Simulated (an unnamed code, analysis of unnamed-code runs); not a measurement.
# In_Si (+1) in a 54-atom cell of SiC (F-43m), part 2 of 2

How does the lattice of SiC (F-43m) respond to In_Si at charge +1, and which states lie at the filling edge? The model is a cell of 54 host atoms with 1 Si taken out and 1 In put in.

unnamed code; plane-wave PAW DFT, PBE; relaxation and single points of a defect supercell at fixed charge in a uniform background.

So far: Starting point; Relaxation, PBE.

### Step 3. Single point

Level of this step: plane-wave PAW DFT, PBE; single point of a charged defect supercell on the structure relaxed with PBE; PAW set soft_1 (unnamed code).

Defect states can disperse in a cell of this size, so the energy is taken again at a 2×2×2 shifted mesh, on the relaxed structure. This run also reports how far each state near the gap is spread.

The sampling is now a 2×2×2 shifted mesh.

The input, qp1.point/input.yaml:

```yaml
crystal:
  checkpoint: "../qp1.relax_smeared.run"
  host: checkpoint
total_charge: 1
basis:
  ecutwfc: 420
  xc_grid: 2
hamiltonian:
  xc: pbe
  pseudopotentials: { kind: paw, paw: { folder: soft_1 } }
kpoints:
  mp_grid: { grid: [2, 2, 2], shift: [0.5, 0.5, 0.5] }
scf:
  occupations: { method: fermi_dirac, width: 0.01 }
  max_iter: 60
output:
  forces: true
  eigenvalues: true
  charged_corrections:
    epsilon: 7.06
    static_epsilon: 10.43
    defect_position: [0.333333, 0.666667, 0.666667]
  eigenstates: { localisation: true }
  populations: true
  band_densities: [{ bands: [v1, v1] }, { bands: [c1, c1] }]
  write_density: true
  write_potential: true
  volumetric_format: npy
checkpoint:
  read: "../qp1.relax_smeared.run"
  write: "../qp1.point.run"
  compress: false
  write_wavefunctions: false
  write_every: 100000
```

On the command line:

```sh
> dft run input.yaml --threads 4 --pin off --max-ram 7536MiB --backend cpu --events-out ev --progress --plain --runs-dir out
```

Numbers of over 12 decimals in the logs are rounded to 6 here.

The program printed:

```text
[...]
Warning: at least one further symmetry operation maps every atom of the structure, as the run holds it, onto an atom to within 2.43e-5 (fractional), and is not used: no operation is sought that the atoms, as the run holds them, miss by more than 2.00e-5, [...]
crystal.checkpoint: the structure is that of <dir>, a `relax` run, at its step 6: its result, under pbe at a charge of 1 e; 54 atoms read, 0 with a starting moment; crystal.structure_sha256 for this input is
[...]
Crystal: 54 atoms, lattice volume = 566.950 Å³
Basis set: ecut = 420 eV, 11017 PW (Γ), exchange–correlation on 128×128×128 points (8 copies of the dense FFT grid, shifted against one another)
Bands: 166, of which v1, the nominal top of the filled ones, is band 112 counted from 1 (111 counted from 0)
Symmetry: 1 space group operations
[...]
k-points: 4 of 8 (time reversal used)
[...]
Stability of the state it starts from, as read at its close in the unpolarized treatment: not read negative (Ritz values of 1 − χ₀K, real part plus size of imaginary part, from 1.2 to 1.4, by its mixing steps under no symmetry)
[...]
iter 1 solved again at ethr=5.06e-4 eV; its pass at ethr=3.10e-3 eV (dr2=1.13e0 eV) is discarded
[...]
SCF iter   9: F=-28920.455250 eV  HF=-28920.455250 eV  |F-HF|=3.00e-8  |Δ(HF+E_count)|=   3.96e-8  Δρ=2.09e-6  dr2=3.87e-8  ethr=4.46e-11  ⟨swp⟩=11.0  Hψ=4867  notcnv=0
SCF 1 converged in 9 iterations: F = -28920.455250 eV  dr2 = 3.87e-8
[...]
SCF converged after 9 iterations
Free energy (F): -28920.455250 eV
[...]
Internal energy: -28920.439617 eV  (E = F + TS)
E sigma→0 (E₀):  -28920.447434 eV
Entropy (-TS):   -0.015633 eV (-0.290 meV/atom)
Fermi energy:    9.568354 eV
[...]
--- Forces (eV/Å), atoms counted from 1 ---
  atom   1  Si    -0.04894068     0.01215156     0.01273762
  atom   2  C      0.02358609    -0.02172156    -0.02204515
  [... 2 atoms left out ...]
  atom   5  Si     0.03387526     0.10055108     0.28890640
  [... 12 atoms left out ...]
  atom  18  C     -0.20531984    -0.08206189    -0.08151494
  [... 2 atoms left out ...]
  atom  21  Si     0.29142237     0.10035926     0.03328516
  [... 1 atom left out ...]
  atom  23  Si    -0.02777163     0.30749693    -0.02775425
  [... 6 atoms left out ...]
  atom  30  C     -0.08301123    -0.20343309    -0.08124103
  [... 2 atoms left out ...]
  atom  33  Si    -0.00651929    -0.00694771     0.10034665
  atom  34  C     -0.08342618    -0.08241275    -0.20298632
  atom  35  In     0.32311076     0.32226424     0.32136728
  atom  36  C     -0.42877842    -0.42739518    -0.42749067
  [... 14 atoms left out ...]
  atom  51  Si     0.10190580     0.29202757     0.03284190
  [... 3 atoms left out ...]
  max |Σ_I F_I| component: 1.91e-5 eV/Å
--- Charged-cell corrections in eV (Makov–Payne, q = +1.000 e, ε = 7.060 of the electrons, 10.430 with the ions) ---
[...]
E_corr1          = +0.355884  (monopole, q²α_M/2εL)
  F Makov-Payne    = n/a  (the rows are of the electrons' constant alone; dft place-levels tells what screens the charge)
[...]
--- Band table (eV) ---
[...]
[... further k-points left out ...]
--- Löwdin populations: 54 sites ---
  site symbol       q [e]
     0     Si      2.9914
     1      C      4.9015
  [... 2 atoms left out ...]
     4     Si      2.9797
  [... 12 atoms left out ...]
    17      C      4.8577
  [... 2 atoms left out ...]
    20     Si      2.9796
  [... 1 atom left out ...]
    22     Si      2.9788
  [... 6 atoms left out ...]
    29      C      4.8580
  [... 2 atoms left out ...]
    32     Si      2.9808
    33      C      4.8582
    34     In     12.2427
    35      C      4.9086
  [... 14 atoms left out ...]
    50     Si      2.9796
  [... 3 atoms left out ...]
  spilling = 0.008954 (of n_electrons = 224.000000)
--- Band densities, each state counted as filled ---
  window                                       electrons  max residual (eV)  cut levels
  bands: [v1, v1]                               2.000000             1.2e-4           1
  bands: [c1, c1]                               2.000000             1.2e-4           1
```

It took 32 s on 4 threads of Arm Neoverse V1, shared host; peak memory 2 GiB; 1.9 min of CPU time.

Reading the cycles: dr2 is the Hartree energy of the density residual (eV), the measure of convergence; HF is the Harris–Foulkes estimate of the energy, which meets the free energy F at convergence.

Under PBE at a 2×2×2 shifted mesh the largest force component on this structure is 0.43 eV/Å, so it isn't at rest in these settings.

States next to the filling edge at the first k-point, on the run's own zero (eigenstates.tsv). The participation number counts the atoms that a state is spread over, of 54; bands count from 0.

```tsv
spin	band	energy (eV)	occupation	participation	largest share on	share
both	105	8.673	2.00	30.7	C10	0.07
both	106	8.828	2.00	34.0	C16	0.06
both	107	8.828	2.00	34.0	C28	0.07
both	108	9.191	2.00	30.1	C10	0.06
both	109	9.192	2.00	30.1	C18	0.07
both	110	9.341	2.00	8.8	C36	0.28
both	111	9.698	0.00	13.6	C34	0.19
both	112	9.699	0.00	13.6	C18	0.19
both	113	12.047	0.00	49.6	Si9	0.03
both	114	12.087	0.00	48.8	Si9	0.03
both	115	12.087	0.00	48.8	Si9	0.03
```

Valence electrons by atom (Löwdin), nearest atoms first, with the excess over far atoms of the same element, which can also hold differences between inequivalent host sites (the log counts sites from 0):

```tsv
atom	distance from the centre (Å)	electrons	excess
In35	0.01	12.243	-
C34	2.14	4.858	-0.036
C18	2.14	4.858	-0.036
C36	2.14	4.909	0.014
C30	2.15	4.858	-0.036
Si21	3.12	2.980	-0.010
Si33	3.12	2.981	-0.008
Si51	3.12	2.980	-0.010
```

Electrostatic potential energy in the ac plane at fractional y = 0.667, through the centre, with atoms of Si and In within 0.45 Å of it. With pseudopotentials it is smooth inside the atoms' cores, unlike the true potential.

Ten even steps from '0' (-26 eV) to '9' (11 eV), each cell a mean:
```
31279982130489961320699841
11379997411589996201699985
77789999877899999877899999
98899999998889999988899999
87789877899778988986589888
67788732258878853477568633
14899720004899720126888501
61589830000599831632799614
41289961000389961330599841
11379996200379996211689984
76789999754689999866899999
98889999998899999988899999
98668988898889988986589888
67657863478778853577568633
14778830126778720126788501
61589841541789832622799614
41279972240489961330699841
11379997311489996211589985
76789999866799999866799999
98889999998899999988899999
98668988897579988986689888
57657852367568743577568632
14778830115888710127888501
61589841651699822722899614
```
Columns run along a (9.3 Å; values clipped at the 3rd and 97th percentile), rows up along c (9.3 Å). Atoms in or near the plane, at fractional coordinates: Si at (0.00, 0.00), Si at (0.00, 0.33), Si at (0.00, 0.67), Si at (0.33, 0.00), Si at (0.33, 0.33), In at (0.33, 0.67), Si at (0.67, 0.00), Si at (0.67, 0.33), Si at (0.67, 0.67).

Valence density in the ac plane at fractional y = 0.667, through the centre, with atoms of Si and In within 0.45 Å of it. It is the smooth field of the valence electrons, not physical close to the nuclei.

Ten steps, logarithmic in the rise over the least value, from '0' (0.10 × 1e0 e/Å³) to '9' (8.96 × 1e0 e/Å³), each cell a mean:
```
11221122112221122112221222
33220001233320012333210012
34321000234421001344310012
34432101134442101244431012
34443222233444322344543222
34443356643444432344544322
34433368985333432234444432
12322358997422332123333331
12221137998521122112221221
33320013677521012333210012
34321001344321001344320002
34442100123321001244431001
34544221233433212344543212
34454432234444322344544322
24444432234444432234444431
12333332113333332123333331
11221122112222222112221222
33321012233221012233210012
34331001234321001344320002
34442101234432101244431001
34544322234543212344543212
34454432234554332344544322
24444432234444432234444431
12333332113333332123333321
```
Columns run along a (9.3 Å), rows up along c (9.3 Å). Atoms in or near the plane, at fractional coordinates: Si at (0.00, 0.00), Si at (0.00, 0.33), Si at (0.00, 0.67), Si at (0.33, 0.00), Si at (0.33, 0.33), In at (0.33, 0.67), Si at (0.67, 0.00), Si at (0.67, 0.33), Si at (0.67, 0.67).

From the caveats of place-levels on the PBE run of this state at a 2×2×2 shifted mesh, each cut to its opening words:

- charge +1: it parts from the run at its places by a charge that spreads by about 1.8 Å along one vector (1.3 Å or more is wide), by its potential at epsilon 7.06, taken [...]
- charge +1: a band-filling correction moves a carrier to the host's band edge, which changes its energy by -0.020 eV
- charge +1: the host's ions (past the first shell or, of a walk that freed a part, those that it held) aren't shown at rest: they stand up to 0.030 Å off their sites, 1.63 [...]

### Step 4. What came out

```
charge                                                                 : +1
total moment                                                           : none, the run has no spin polarisation
energy gained in the first finished relaxation of this state as set up : 4.21 eV, from the randomly displaced start
largest displacement from the ideal sites                              : 0.25 Å
neighbours of In35                                                     : C 2.14, C 2.14, C 2.14, C 2.14, Si 3.13, Si 3.13, Si 3.13, Si 3.13, Si 3.13, Si 3.13, Si 3.13, Si 3.13, Si 3.13, Si 3.13 Å
move of In35 off its site                                              : 0.00 Å
states at the filling edge                                             : filled in part
```

What this shows: At charge +1 the cell relaxes by 4.21 eV from its start (a figure that depends in part on that start) in its first finished relaxation; after the last one (PBE) atoms stand up to 0.25 Å from the ideal sites. place-levels (PBE) holds charge +1 at 0 μB (lowest) and 2 μB (0.08 eV over the lowest), and puts (+1/0) at 0.00 eV (with band filling) above the valence top, with a gap of 1.37 eV. The energy fell by 4.206 eV from the randomly displaced start; against the sites as typed, C18 ends farthest off, by 0.25 Å, once the mean shift is taken out. Against a neutral run at the same places, place-levels reads the difference in charge as wide (1.76 Å where it is widest against the cell, wide from 1.31 Å); the carrier so read can be that of either run. Under PBE at a 2×2×2 shifted mesh, some levels at the filling edge are filled in part, under a smearing of 0.01 eV. Under PBE at a 2×2×2 shifted mesh, the place-levels run that reads this state adds a band-filling term of -0.02 eV, which it does where it finds carriers beyond a band edge of the host. Limits: PBE makes the gap too small and tends to spread out bound carriers; spin–orbit coupling, which can matter with heavy atoms, is left out; force components of up to 0.43 eV/Å remain in a run at the final settings.

[Logs are printed without paths, hosts, clocks, repeated set-up lines and the standing remarks that a program may print on its own settings, such as how far it seeks lower states.]

[Hosts, paths, dates, database ids (printed as entryN), source tags and the programs' standing remarks are cut or masked in the printed files.]

[A defect's name tells the site on which it was built; relaxed atoms can leave that site.]

[For some hosts the program warned that the k-mesh of the response run may be too coarse for force constants and the static dielectric constant; such warnings are not shown here.]
